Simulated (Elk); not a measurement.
# GaAs: what the settings do to the optical spectrum, part 3 of 3

How far do the settings move the optical read-outs of GaAs?

Elk 11.2.3 (patched build); DFT, PBE, all-electron APW+lo, Dirac cores, scalar-relativistic bands, independent-particle optical response without local fields.

So far. Step 11 (RPA with local fields): ε∞ goes from 19.0 to 17.7, at 16 times the base run's time with the bands' step included (this step alone took 5.3 min, against 1.6 s). Step 12 (RPA with local fields with scissors of 0.5 eV): ε∞ goes from 19.0 to 13.9, at 16 times the base run's time with the bands' step included (this step alone took 5.3 min, against 1.6 s). Kernel and scissors change together here, so their effects are mixed.

## 13. RPA with local fields with scissors of 1 eV

Level of this step: DFT, PBE, all-electron APW+lo, Dirac cores, scalar-relativistic bands, RPA, optical limit (Elk).

File elk.in:

```
tasks
  320

fxctype
  1

gmaxrf
  2.0

optcomp
  1 1

xctype
  20

nempty
  12

lorbcnd
  .true.

rgkmax
  7.0

swidth
  0.0055124

wplot
  400 100 0
  0.0 0.51449

scissor
  0.036749

sppath
  './'

avec
  0.000000000000 5.341972295398 5.341972295398
  5.341972295398 0.000000000000 5.341972295398
  5.341972295398 5.341972295398 0.000000000000

atoms
  2
  'As.in'
  1
  0.750000000000 0.750000000000 0.750000000000   0.000 0.000 0.000
  'Ga.in'
  1
  0.000000000000 0.000000000000 0.000000000000   0.000 0.000 0.000

ngridk
  11 11 11
```

Run with:

```
$ OMP_NUM_THREADS=4 elk
```

Output:

```text
┌─────────────────────────────────┐
│ Elk code version 11.2.3 started │
└─────────────────────────────────┘

Info(readinput): the functional depends on the density's gradient
 muffin-tin radial points multiplied by    2.00000
 (not where nrmtscf is given)

┌────────────────────┐
│ Current task : 320 │
└────────────────────┘
Info(checkmt): changed muffin-tin radius of species 1 (As) from   2.4000 to   2.2881
Info(checkmt): changed muffin-tin radius of species 2 (Ga) from   2.4000 to   2.2881

Info(findsymcrys): atomic basis shift (lattice) :
  0.2500000000      0.2500000000      0.2500000000
See GEOMETRY.OUT for new atomic positions

Info(tddftlr):
 Dielectric tensor written to EPSILON_TDDFT_ij.OUT
 Inverse written to EPSINV_TDDFT_ij.OUT
 Macroscopic part written to EPSM_TDDFT_ij.OUT
 for components
  i = 1, j = 1

 Faraday angle parameters Δδ and Δβ written to FARADAY.OUT
 MOKE Kerr angle written to KERR_TDDFT.OUT
 Magnetic linear dichroism (MLD) spectrum written to MLD.OUT

 Note that the q-vector is zero and therefore the head of the
 tensor is a 3 × 3 matrix and the wings are 3 × ngrf matrices

┌──────────────────┐
│ Elk code stopped │
└──────────────────┘
```

Run time: 5.2 min. Hardware: 4 threads of Arm Neoverse V2, shared host; peak memory 0.1 GiB; 19 min of CPU time.

Numbers from this step:

* electronic dielectric constant ε∞, mean over x, y and z (by symmetry where fewer were run): 11.88
* main peak of Im epsilon, first axis: 5.162 eV

The runs together. Table of Im ε by photon energy; read off at these points:

```csv
photon energy (eV),base run,RPA with local fields with scissors of 1 eV
0.000,0,-
0.250,2.06,0.101
0.500,9.35,0.229
0.750,3.13,0.433
1.000,1.54,0.885
1.250,2.02,2.51
1.500,5.73,9.66
1.750,4.79,3.29
2.000,11.6,1.64
2.135,17.4,1.66
2.250,12.7,2.03
2.500,9.73,5.51
2.750,11.0,4.57
3.000,12.2,10.6
3.250,11.8,12.3
3.500,11.1,9.03
3.750,16.7,10.0
4.000,25.8,10.9
4.095,27.9,11.1
4.250,23.3,10.7
4.500,11.9,9.41
4.750,15.7,13.3
4.900,19.3,16.9
5.000,18.4,20.4
5.145,13.7,23.8
5.250,10.9,21.9
5.500,9.03,10.5
5.750,9.36,12.3
6.000,6.14,17.1
6.250,6.09,11.2
6.500,5.72,8.16
6.750,5.67,8.90
7.000,5.07,5.90
7.250,3.26,5.36
7.500,2.97,5.25
7.750,2.55,5.30
8.000,2.85,5.45
8.250,2.32,3.55
8.500,1.99,3.12
8.750,2.44,2.47
9.000,1.90,2.73
9.250,1.95,2.32
9.500,1.81,1.84
9.750,1.29,2.22
10.000,1.21,1.91
10.250,1.10,1.98
10.500,1.05,2.00
10.750,1.16,1.56
11.000,0.976,1.31
11.250,0.768,1.23
11.500,0.757,1.09
11.750,0.677,1.24
12.000,0.595,1.12
12.250,0.572,0.936
12.500,0.563,0.872
12.750,0.479,0.799
13.000,0.499,0.705
13.250,0.473,0.621
13.500,0.413,0.624
13.750,0.407,0.527
```

ε∞ goes from 19.0 to 11.9, at 16 times the base run's time with the bands' step included (this step alone took 5.2 min, against 1.6 s). Kernel and scissors change together here, so their effects are mixed.

## 14. Cost and result

Times include the step that made the bands; memory is that of the last step alone.

Times are for 4 threads of Arm Neoverse V2, shared host. The runs compared:

```
no.                                            run  electronic dielectric constant ε∞, mean over x, y and z (by symmetry where fewer were run)     time  memory (GiB)
  1                          independent particles                                                                                       19.01     21 s          0.04
  2                            scissors of 0.25 eV                                                                                       16.58     21 s          0.04
  3                             scissors of 0.5 eV                                                                                       14.96     21 s          0.04
  4                            scissors of 0.75 eV                                                                                       13.76     21 s          0.04
  5                               scissors of 1 eV                                                                                       12.81     21 s          0.04
  6                             scissors of 1.5 eV                                                                                       11.37     21 s          0.04
  7                               scissors of 2 eV                                                                                       10.30     21 s          0.04
  8                               scissors of 3 eV                                                                                       8.772     21 s          0.04
  9                          RPA with local fields                                                                                       17.70  5.6 min           0.1
 10  RPA with local fields with scissors of 0.5 eV                                                                                       13.87  5.6 min          0.09
 11    RPA with local fields with scissors of 1 eV                                                                                       11.88  5.5 min           0.1
```

## 15. Results

```
electronic dielectric constant ε∞, mean over x, y and z (by symmetry where fewer were run) (independent particles) : 19.0
```

In words: ε∞ moves most in “scissors of 3 eV” (-54 %), “scissors of 2 eV” (-46 %) and “scissors of 1.5 eV” (-40 %). On the mesh the gap is 0.52 eV and the least direct gap 0.52 eV. Across the runs of step 14 the electronic dielectric constant ε∞, mean over x, y and z (by symmetry where fewer were run) runs from 8.77 (scissors of 3 eV) to 19.0 (independent particles), while the wall time spans a factor of 16. In the base spectrum excitons and phonon-assisted transitions are missing, and so are local fields; PBE gaps are as a rule too small, which pulls the onset down and ε∞ up. In the base run the sum runs over mesh points 0.17 Å⁻¹ apart with no interpolation, so peaks are partly noise of the mesh; over so small a direct gap single mesh points weigh heavily, so ε∞, n and their changes from run to run can be far off.

[Machine, clock and banner lines and Python warnings are left out of the logs.]

[Logs are printed without paths, hosts, clocks, repeated set-up lines and the standing remarks that a program may print on its own settings, such as how far it seeks lower states.]

[Hosts, paths, dates, database ids (printed as entryN), source tags and the programs' standing remarks are cut or masked in the printed files.]
